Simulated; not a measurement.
**Where V_C puts its levels in the gap of Rb2PtC2 (P-3m1)**

Wanted: the transition levels of a vacancy in Rb2PtC2 (P-3m1), from a cell of 40 host atoms with 1 C taken out.

Calculated with an electronic-structure code; place-levels on LDA runs: charge-transition levels and formation energies with image-charge correction and potential alignment at the atomic sites.

Most raw output is cut from this account.

## 1. Set-up

The cell holds 39 atoms: 16 Rb, 8 Pt and 15 C. Cell: a = 10.428 Å, b = 10.428 Å, c = 10.328 Å, α = 90.0°, β = 90.0°, γ = 120.0°. It derives from Rb2PtC2 (space group P-3m1). Nearest the centre at fractional (0.500, 0.500, 0.689): C39 at 1.27 Å, Pt38 at 1.95 Å, Rb26 at 3.05 Å, Rb36 at 3.05 Å, Rb6 at 3.05 Å, Pt33 at 3.21 Å, Rb17 at 3.50 Å, Rb37 at 3.50 Å.

Coordinates:

```xyz
39
Lattice="10.4279 0.0000 0.0000 -5.2139 9.0308 0.0000 0.0000 0.0000 10.3276" Properties=species:S:1:pos:R:3 pbc="T T T"
Rb    0.0000    3.0103    1.4300
Rb    2.6070    1.5051    3.7338
Pt    0.0000    0.0000    0.0000
C     0.0000    0.0000    3.2145
C     0.0000    0.0000    1.9493
Rb    0.0000    3.0103    6.5938
Rb    2.6070    1.5051    8.8976
Pt    0.0000    0.0000    5.1638
C     0.0000    0.0000    8.3783
C     0.0000    0.0000    7.1131
Rb   -2.6070    7.5257    1.4300
Rb    0.0000    6.0205    3.7338
Pt   -2.6070    4.5154    0.0000
C    -2.6070    4.5154    3.2145
C    -2.6070    4.5154    1.9493
Rb   -2.6070    7.5257    6.5938
Rb    0.0000    6.0205    8.8976
Pt   -2.6070    4.5154    5.1638
C    -2.6070    4.5154    8.3783
C    -2.6070    4.5154    7.1131
Rb    5.2139    3.0103    1.4300
Rb    7.8209    1.5051    3.7338
Pt    5.2139    0.0000    0.0000
C     5.2139    0.0000    3.2145
C     5.2139    0.0000    1.9493
Rb    5.2139    3.0103    6.5938
Rb    7.8209    1.5051    8.8976
Pt    5.2139    0.0000    5.1638
C     5.2139    0.0000    8.3783
C     5.2139    0.0000    7.1131
Rb    2.6070    7.5257    1.4300
Rb    5.2139    6.0205    3.7338
Pt    2.6070    4.5154    0.0000
C     2.6070    4.5154    3.2145
C     2.6070    4.5154    1.9493
Rb    2.6070    7.5257    6.5938
Rb    5.2139    6.0205    8.8976
Pt    2.6070    4.5154    5.1638
C     2.6070    4.5154    8.3783
```

Known beforehand: the electronic dielectric constant, (3.67, 3.67, 15.05), and the static one, (5.92, 5.92, 24.64), computed on the host (DFPT, LDA).

The cell's shortest repeat is 10.3 Å.

## 2. What was run first

Levels follow from differences of total energies between charge states, each relaxed by itself.

Each atom starts 0.05 Å or so off its site in a random direction: a symmetric start keeps its symmetry, and would miss off-centre moves and Jahn–Teller distortions. Forces are taken at one point at (¼, ¼, ¼). The cell holds 1 electron fewer than the neutral one, with a uniform background that keeps it neutral on the whole. The electron count is odd, so at least one spin is unpaired; this run locks the moment at 1 μB.

One of the inputs; charge, spin and start change from state to state.

Contents of qp1_M1.relax_smeared/input.yaml:

```yaml
crystal:
  lattice:
    - [5.2139449, 3.0e-08, 0.0]
    - [-2.60697247, 4.51540872, 0.0]
    - [0.0, 0.0, 5.16378908]
  atoms:
    - { symbol: Rb, position: [0.33333333, 0.66666667, 0.27692564] }
    - { symbol: Rb, position: [0.66666667, 0.33333333, 0.72307436] }
    - { symbol: Pt, position: [0.0, 0.0, 0.0] }
    - { symbol: C, position: [0.0, 0.0, 0.62250056] }
    - { symbol: C, position: [0.0, 0.0, 0.37749944] }
  supercell: [2, 2, 2]
  defects: [{ vacancy: 39 }]
total_charge: 1
basis:
  ecutwfc: 420
  xc_grid: 2
hamiltonian:
  xc: lda
kpoints:
  mp_grid: { grid: [1, 1, 1], shift: [0.25, 0.25, 0.25] }
magnetization:
  spin_polarized: true
  initial_magnetization: 1
  spin_locking: { lock_magnetization: hard }
scf:
  occupations: { method: fermi_dirac, width: 0.01 }
  max_iter: 100
output:
  forces: true
  charged_corrections: { epsilon: [3.67, 3.67, 15.05], static_epsilon: [5.92, 5.92, 24.64] }
relax:
  f_tol: 0.02
  max_steps: 80
  random_displacement: { amplitude: 0.05, seed: 9880 }
checkpoint:
  write: "../qp1_M1.relax_smeared.run"
  compress: false
  write_wavefunctions: true
  write_every: 100000
```

Started as:

```
> dft run input.yaml --threads 4 --pin off --max-ram 6594MiB --backend cpu --events-out ev --progress --plain --runs-dir out
```

The run of this state that the levels use, under LDA:

Contents of qp1_M1.point/input.yaml:

```yaml
crystal:
  checkpoint: "../qp1_M1.relax_smeared.run"
  host: checkpoint
total_charge: 1
basis:
  ecutwfc: 420
  xc_grid: 2
hamiltonian:
  xc: lda
kpoints:
  mp_grid: { grid: [1, 1, 1], shift: [0.25, 0.25, 0.25] }
magnetization:
  spin_polarized: true
  initial_magnetization: 1
  spin_locking: { lock_magnetization: hard }
scf:
  occupations: { method: fermi_dirac, width: 0.01 }
  max_iter: 100
output:
  forces: true
  eigenvalues: true
  charged_corrections:
    epsilon: [3.67, 3.67, 15.05]
    static_epsilon: [5.92, 5.92, 24.64]
    defect_position: [0.5, 0.5, 0.688972]
  eigenstates: { localisation: true }
  populations: true
  efg: {}
checkpoint:
  write: "../qp1_M1.point.run"
  compress: false
  write_wavefunctions: false
  write_every: 100000
```

Relaxations under LDA at one point at (¼, ¼, ¼); times on 4 threads of Arm Neoverse V2, shared host:

```tsv
charge	moment (μB)	occupations	outcome	steps	largest displacement against the far atoms (Å)	time
0	0	fixed	converged	6	0.21	1.8 min
+1	1	fixed	not converged	3	-	3.2 min
+1	1	fermi-dirac	converged	7	0.13	4.3 min
+2	0	fixed	converged	7	0.12	74 s
+3	1	fixed	converged	7	0.14	3.8 min
```

Single points under LDA at one point at (¼, ¼, ¼); times on 4 threads of Arm Neoverse V2, shared host:

```tsv
charge	moment (μB)	occupations	outcome	time
0	0	fermi-dirac	converged	19 s
+1	1	fermi-dirac	converged	74 s
+2	0	fermi-dirac	converged	20 s
+3	1	fermi-dirac	converged	73 s
```

Distances (Å) from the ideal centre to the nearest atoms after relaxation with LDA:

```tsv
charge	moment (μB)	1.	2.	3.	4.	5.	6.
0	0	C 1.13	Pt 2.01	Rb 2.94	Rb 2.95	Rb 2.96	Pt 3.02
+1	1	C 1.25	Pt 2.00	Rb 3.02	Rb 3.03	Rb 3.03	Pt 3.09
+2	0	C 1.39	Pt 1.96	Rb 3.07	Rb 3.08	Rb 3.08	Pt 3.19
+3	1	C 1.41	Pt 1.96	Rb 3.06	Rb 3.07	Rb 3.07	Pt 3.20
```

## 3. Placing the levels, LDA

A charged cell interacts with its images and the background, and its potential has another zero than the host's. place-levels removes the first by a point-charge model, screened by the static dielectric constant since the ions have relaxed around the charge, and the second by comparing potentials at atoms far from the defect.

The host is a run of the defect-free crystal in the same cutoffs, grids and k-points, so that basis and sampling errors cancel in part in the differences. The host is run in a cell of 5 atoms on a matching mesh. Its band edges are searched through the zone by a band path, so the gap is smaller than, or equal to, that on the mesh. Chemical potentials are energies per atom of C (diamond), run with the same functional and cutoff. Carbon is taken as diamond, which semilocal functionals can put about 0.1 eV an atom over graphite.

Contents of levels.point.yaml:

```yaml
host:
  run: host.point.run
states: [q0.point.run, qp1_M1.point.run, qp2.point.run, qp3_M1.point.run]
geometry_from:
  q0.point.run: q0.relax.run
  qp1_M1.point.run: qp1_M1.relax_smeared.run
  qp2.point.run: qp2.relax.run
  qp3_M1.point.run: qp3_M1.relax.run
  host.point.run: host.relax.run
chemical_potentials:
  C:
    energy: -242.992617
    dataset: <sha256 of the dataset>
```

Started as:

```
> dft place-levels levels.point.yaml -- --threads 4 --pin off --max-ram 6594MiB
```

Run time: 0.19 s. Hardware: 4 threads of Arm Neoverse V2, shared host.

Under LDA the gap is 1.08 eV, (+3/+2) 0.00 (with band filling), (+2/+1) 0.00 (with band filling), (+1/0) 0.29 eV.

Levels between the charges placed, in eV above the valence top:

```tsv
	gap (eV)	(+3/+2)	(+2/+1)	(+1/0)
LDA	1.08	0.00	0.00	0.29
```

Corrections by state:

```tsv
charge	moment (μB)	image terms and alignment (eV)	band filling (eV)	ε used	over the lowest of its charge, as the program ranks them, band filling apart (eV)
+3	1.0	0.587	-1.246	principal values (5.92, 5.92, 24.64)	0.000
+2	0.0	0.290	-0.524	principal values (5.92, 5.92, 24.64)	0.000
+1	1.0	0.055	-	principal values (5.92, 5.92, 24.64)	0.000
0	0.0	0.000	-	-	0.000
```

From the program's caveats on the states, each cut to its opening words:

- charge +3 (1 μB), +2, +1 (1 μB): how wide its charge is, is not read beside other atoms or cores, and a band state would take no correction
- charge +3 (1 μB): a band-filling correction moves a carrier to the host's band edge, which changes its energy by -1.246 eV
- charge +3 (1 μB): flagged: seeded moment not kept
- charge +2: a band-filling correction moves a carrier to the host's band edge, which changes its energy by -0.524 eV
- charge +2: the far atoms show a dipole or second moment of the defect's charge, for which the correction takes or leaves out 0.094 eV: further moments aren't read, and [...]
- charge +1 (1 μB): its alignment with the host at atomic sites is doubtful: the mean over the far sites moves by -0.0547 eV from their farther parts to their nearer, more than [...]
- charge +1 (1 μB): it set out from the moments of a save, which an earlier run chose
- charge 0: its displacements don't fall off away from the defect: farther atoms stand 0.033 Å off the host's places

Chemical potentials of the elements' reference phases, run alike. Formation energies (elemental references), with the Fermi level at the valence top and at the conduction bottom (gap 1.08 eV):

```tsv
charge	at valence top (eV)	at conduction bottom (eV)	correction included (eV)
+3	4.29	7.53	-0.66
+2	4.29	6.45	-0.23
+1	4.29	5.37	0.05
0	4.59	4.59	0.00
```

Fermi level (eV), lowest formation energy (eV) and a bar from the least value:
```
     0.00       4.29 
     0.10       4.39 ##########
     0.20       4.49 ####################
     0.29       4.59 ##############################
     0.39       4.59 ##############################
     0.49       4.59 ##############################
     0.59       4.59 ##############################
     0.69       4.59 ##############################
     0.78       4.59 ##############################
     0.88       4.59 ##############################
     0.98       4.59 ##############################
     1.08       4.59 ##############################
```

## 4. Levels against the band edges, PBEsol

PBEsol on the same structure is run to see how far the result rests on the functional, though not on the errors that semilocal functionals share.

qp1_M1.pbesol/input.yaml, as its differences from qp1_M1.point/input.yaml of step 2:

```diff
@@ -8,3 +8,3 @@
 hamiltonian:
-  xc: lda
+  xc: pbesol
 kpoints:
@@ -28,4 +28,10 @@
   efg: {}
+  band_densities: [{ bands: [v1, v1] }, { bands: [c1, c1] }]
+  write_density: true
+  write_potential: true
+  volumetric_format: npy
+  elf: true
 checkpoint:
-  write: "../qp1_M1.point.run"
+  read: "../qp1_M1.relax_smeared.run"
+  write: "../qp1_M1.pbesol.run"
   compress: false
```

Elapsed: 62 s, on 4 threads; peak memory 2.3 GiB.

Contents of levels.pbesol.yaml:

```yaml
host:
  run: host.pbesol.run
states: [q0.pbesol.run, qp1_M1.pbesol.run, qp2.pbesol.run, qp3_M1.pbesol.run]
geometry_from:
  q0.pbesol.run: q0.relax.run
  qp1_M1.pbesol.run: qp1_M1.relax_smeared.run
  qp2.pbesol.run: qp2.relax.run
  qp3_M1.pbesol.run: qp3_M1.relax.run
  host.pbesol.run: host.relax.run
chemical_potentials:
  C:
    energy: -246.667945
    dataset: <sha256 of the dataset>
```

Started as:

```
> dft place-levels levels.pbesol.yaml -- --threads 4 --pin off --max-ram 6594MiB
```

Wall time 0.19 s (4 threads).

Under PBEsol the gap is 1.11 eV, (+3/+2) 0.00 (with band filling), (+2/+1) 0.00 (with band filling), (+1/0) 0.30 eV; the stage before (LDA) gave a gap of 1.08 eV and levels within 0.01 eV of these.

## 5. A changed set-up

In this try the input is made faulty on purpose, to show what that does.

A choice is tested by changing it alone.

levels.try0.yaml is levels.point.yaml with these lines changed:

```diff
+epsilon: [3.67, 3.67, 15.05]
+static_epsilon: [3.67, 3.67, 15.05]
```

Started as:

```
> dft place-levels levels.try0.yaml -- --threads 4 --pin off --max-ram 6594MiB
```

Run time: 0.2 s. Hardware: 4 threads of Arm Neoverse V2, shared host.

The change: the electronic dielectric constant for relaxed ions.

Levels in eV above the valence top; the changed ones are not the defect's:

```tsv
	gap (eV)	(+3/+2)	(+2/+1)	(+1/0)
changed	1.08	0.00	0.00	0.23
as set up	1.08	0.00	0.00	0.29
```

The largest shift is 0.06 eV, band-filling terms included.

## 6. Side by side

Levels between neighbouring charges, in eV above each run's own valence top:

```tsv
	gap (eV)	(+3/+2)	(+2/+1)	(+1/0)	CPU time a state at this stage (restarts are quicker than cold starts)
LDA, (¼, ¼, ¼)	1.08	0.00	0.00	0.29	3 min
PBEsol on LDA structures, (¼, ¼, ¼)	1.11	0.00	0.00	0.30	2.9 min
```

## 7. Results

| Property | Result |
| --- | --- |
| gap of the host | 1.08 eV (LDA) |
| level (plus 3/plus 2) | 0.00 eV above the valence top (-0.72 eV above the valence top without the band-filling term) |
| level (plus 2/plus 1) | 0.00 eV above the valence top (-0.52 eV above the valence top without the band-filling term) |
| level (plus 1/0) | 0.29 eV above the valence top |
| lowest of the charges placed, just above the valence top (0.02 eV) | +1 |
| lowest of the charges placed, just below the conduction bottom (0.02 eV) | 0 |
| lowest formation energy at mid-gap of the charges run, elemental references | 4.59 eV |

What this shows: Of the charges placed (0, +1, +2 and +3), the lowest changes at 0.29 eV (+1/0) above the valence top, in a gap of 1.08 eV. Charges below 0 were not placed, so these runs say nothing of levels that involve them. States placed: +3 at 1 μB; +2 at 0 μB; +1 at 1 μB; 0 at 0 μB. Other spin states or structures, where not listed, weren't placed. The program finds carriers beyond a band edge of the host and adds a band-filling term at charge +2 (-0.52 eV) and +3 (-1.25 eV); steps to such a charge show no bound level, and a defect level inside a band would be read the same way. Charge 0 and +2 ran without spin polarisation alone, with filled and empty levels under 1 eV apart; a triplet, if lower, would move its levels. The program doubts the alignment of potentials for at least one state, a sign that the cell is small. What this leaves open: one k-point off the zone centre stands for the whole zone; LDA makes the gap too small and tends to spread out bound carriers; spin–orbit coupling, which can matter with heavy atoms, is left out.

[Logs are printed without paths, hosts, clocks, repeated set-up lines and the standing remarks that a program may print on its own settings, such as how far it seeks lower states.]

[Hosts, paths, dates, database ids (printed as entryN), source tags and the programs' standing remarks are cut or masked in the printed files.]

[Where a table of states has a column of steps, it counts the stored structures, which are thinned; the runs took as many ionic steps or more.]

[A defect's name tells the site on which it was built; relaxed atoms can leave that site.]

[For some hosts the program warned that the k-mesh of the response run may be too coarse for force constants and the static dielectric constant; such warnings are not shown here.]
